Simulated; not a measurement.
# Where O_i (4-fold void) puts its levels in the gap of LiTaO3 (R3c), part 2 of 2

Aim: at which Fermi levels does O_i (4-fold void) in LiTaO3 (R3c) change its charge? The model is a cell of 80 host atoms with 1 O put in.

Place-levels on PBEsol runs: charge-transition levels and formation energies with image-charge correction and potential alignment at the atomic sites.

So far: Set-up; The runs of each charge state; Levels against the band edges, PBEsol.

**3. Levels against the band edges, PBEsol (continued)**

Levels between the charges placed, in eV above the valence top:

```tsv
	gap (eV)	(+1/0)	(0/−1)	(−1/−2)
PBEsol	3.85	0.65	2.19	1.42
```

Corrections by state:

```tsv
charge	moment (μB)	image terms and alignment (eV)	band filling (eV)	ε used	over the lowest of its charge, as the program ranks them, band filling apart (eV)
+1	1.0	0.152	-	principal values (37.55, 42.66, 42.66)	0.000
0	0.0	0.000	-	-	0.000
−1	1.0	-0.091	-	principal values (37.55, 42.66, 42.66)	0.000
−2	0.0	-0.111	-	principal values (37.55, 42.66, 42.66)	0.000
0	2.0	0.000	-	-	1.598
−2	2.0	-0.156	-	principal values (37.55, 42.66, 42.66)	2.509
```

The charged structures listed were also run neutral, and place-levels reads from each pair, by the potential or the spins, how wide the charge is by which they differ; that can be the carrier of either run.

```tsv
charge	rms radius (Å)	spread where it is widest against the cell (Å)	wide from (Å)	reading
+1	1.4	1.00	1.47	narrow
−1	1.9	1.17	1.47	narrow
−2	3.7	2.29	1.47	wide
```

The neutral runs of these pairs need not share the spin of the lowest neutral state, and very wide values only mean spread over the cell.

From the program's caveats on the states, each cut to its opening words:

- charge +1 (1 μB): its displacements don't fall off away from the defect: farther atoms stand 0.06 Å off the host's places
- charge 0: its displacements don't fall off away from the defect: farther atoms stand 0.032 Å off the host's places
- charge −1 (1 μB): its alignment with the host at atomic sites is doubtful: the mean over the far sites moves by -0.0934 eV from their farther parts to their nearer, more than [...]
- charge −1 (1 μB): its displacements don't fall off away from the defect: farther atoms stand 0.04 Å off the host's places
- charge −2: it parts from the run at its places by a charge that spreads by about 2.3 Å along one vector (1.5 Å or more is wide), by its potential at epsilon [5.06, 5.06, [...]
- charge −2: its alignment with the host at atomic sites is doubtful: the mean over the far sites moves by -0.1412 eV from their farther parts to their nearer, more than [...]
- charge −2: its sublattices stand up to 0.0511 Å off the host's, which by the two runs' forces adds about -0.01 eV to its energy against the host's, and moves the band [...]
- charge −2: its displacements don't fall off away from the defect: farther atoms stand 0.067 Å off the host's places
- charge 0 (2 μB): its sublattices stand up to 0.0223 Å off the host's, which by the two runs' forces adds about +0.01 eV to its energy against the host's, and moves the band [...]
- charge 0 (2 μB): its displacements don't fall off away from the defect: farther atoms stand 0.019 Å off the host's places
- charge −2 (2 μB): it parts from the run at its places by a charge that spreads by about 1.9 Å along one vector (1.5 Å or more is wide), by the spins about the atoms, where the [...]
- charge −2 (2 μB): its alignment with the host at atomic sites is doubtful: the mean over the far sites moves by -0.0625 eV from their farther parts to their nearer, more than [...]
- charge −2 (2 μB): the host's ions (past the first shell or, of a walk that freed a part, those that it held) aren't shown at rest: they stand up to 0.190 Å off their sites, 0.34 [...]
- charge −2 (2 μB): its sublattices stand up to 0.0530 Å off the host's, which by the two runs' forces adds about -0.06 eV to its energy against the host's, and moves the band [...]

Chemical potentials of the elements' reference phases, run alike. Formation energies (elemental references), with the Fermi level at the valence top and at the conduction bottom (gap 3.85 eV):

```tsv
charge	at valence top (eV)	at conduction bottom (eV)	correction included (eV)
+1	0.95	4.80	0.15
0	1.60	1.60	0.00
−1	3.79	-0.06	-0.09
−2	5.21	-2.50	-0.11
```

(Fermi level (eV), lowest formation energy (eV)): (0.00, 0.95), (0.35, 1.29), (0.70, 1.60), (1.05, 1.60), (1.40, 1.60), (1.75, 1.60), (2.10, 1.00), (2.45, 0.30), (2.80, -0.40), (3.15, -1.10), (3.50, -1.80), (3.85, -2.50)

**4. Effect of the sampling**

The relaxations' own energies give the levels at their sampling, for comparison.

Input file levels.relax_mesh.yaml:

```yaml
host:
  run: host.relax.run
  levels_from: { run: edges.relax.run }
states: [qm2.relax.run, qm2_M2.relax.run, qm1_M1.relax.run, q0.relax.run, q0_M2.relax.run, qp1_M1.relax.run]
chemical_potentials:
  O:
    energy: -558.282649
    dataset: "<sha256 of the dataset>"
```

Run with:

```sh
$ dft place-levels levels.relax_mesh.yaml -- --threads 4 --pin off --max-ram 14131MiB
```

Log:

```text
(+1/0) 0.669 eV above the valence edge, 3.183 eV under the conduction edge
[...]
formation energy of charge +1: +0.921 eV with the Fermi level at the valence edge
formation energy of charge 0: +1.590 eV with the Fermi level at the valence edge
formation energy of charge -1: +3.810 eV with the Fermi level at the valence edge
formation energy of charge -2: +5.240 eV with the Fermi level at the valence edge
  edges by pbesol of host.levels_from (edges.relax.run), its mesh sampled to repeats of 35.97 Å (the valence edge +0.003 eV and the conduction edge -0.172 eV from those of the host's own run), gap 3.852 eV; the host is sampled to repeats of 10.28 Å
[... the lines on each state left out ...]
```

The job ended after 0.27 s (4 threads of Arm Neoverse V1, shared host).

Levels between neighbouring charges, in eV above the valence top:

```tsv
	gap (eV)	(+1/0)	(0/−1)	(−1/−2)
one point at (¼, ¼, ¼)	3.85	0.67	2.22	1.43
a 2×2×2 shifted mesh	3.85	0.65	2.19	1.42
```

Going from one point at (¼, ¼, ¼) to a 2×2×2 shifted mesh moves the levels that carry no band-filling term by up to 0.03 eV and formation energies against the elements by up to 0.03 eV.

**5. Outcome**

- gap of the host: 3.85 eV (PBEsol)
- level (plus 1/0): 0.65 eV above the valence top
- level (0/minus 1): 2.19 eV above the valence top, not a change between lowest states
- level (minus 1/minus 2): 1.42 eV above the valence top, not a change between lowest states
- level (0/minus 2): 1.81 eV above the valence top
- lowest of the charges placed, just above the valence top (0.02 eV): +1
- lowest of the charges placed, just below the conduction bottom (0.02 eV): −2
- lowest formation energy at mid-gap of the charges run, elemental references: 1.36 eV

What this shows: Of the charges placed (−2, −1, 0 and +1), the lowest changes at 0.65 eV (+1/0) and 1.81 eV (0/−2) above the valence top, in a gap of 3.85 eV. (0/−2) passes over charge −1, which lies 0.39 eV above the two there; a lower structure or spin state of it, if missed, would change that. Charges above +1 and below −2 were not placed, so these runs say nothing of levels that involve them. States placed: +1 at 1 μB; 0 at 0 μB and 2 μB; −1 at 1 μB; −2 at 0 μB and 2 μB. Other spin states or structures, where not listed, weren't placed. At charge 0 and +1 the atom put in ends up to 1.5 Å from its starting place, so the name tells the start alone and the levels can join different sites. Going from one point at (¼, ¼, ¼) to a 2×2×2 shifted mesh moves the levels that carry no band-filling term by up to 0.03 eV and formation energies against the elements by up to 0.03 eV. The program doubts the alignment of potentials for at least one state, a sign that the cell is small. What this leaves open: PBEsol makes the gap too small and tends to spread out bound carriers; where a gas molecule sets a chemical potential or the host's formation energy, its binding is uncorrected; spin–orbit coupling, which can matter with heavy atoms, is left out; force components of up to 0.21 eV/Å remain in a run at the final settings.

[Logs are printed without paths, hosts, clocks, repeated set-up lines and the standing remarks that a program may print on its own settings, such as how far it seeks lower states.]

[Hosts, paths, dates, database ids (printed as entryN), source tags and the programs' standing remarks are cut or masked in the printed files.]

[Where a table of states has a column of steps, it counts the stored structures, which are thinned; the runs took as many ionic steps or more.]

[A defect's name tells the site on which it was built; relaxed atoms can leave that site.]

[For some hosts the program warned that the k-mesh of the response run may be too coarse for force constants and the static dielectric constant; such warnings are not shown here.]
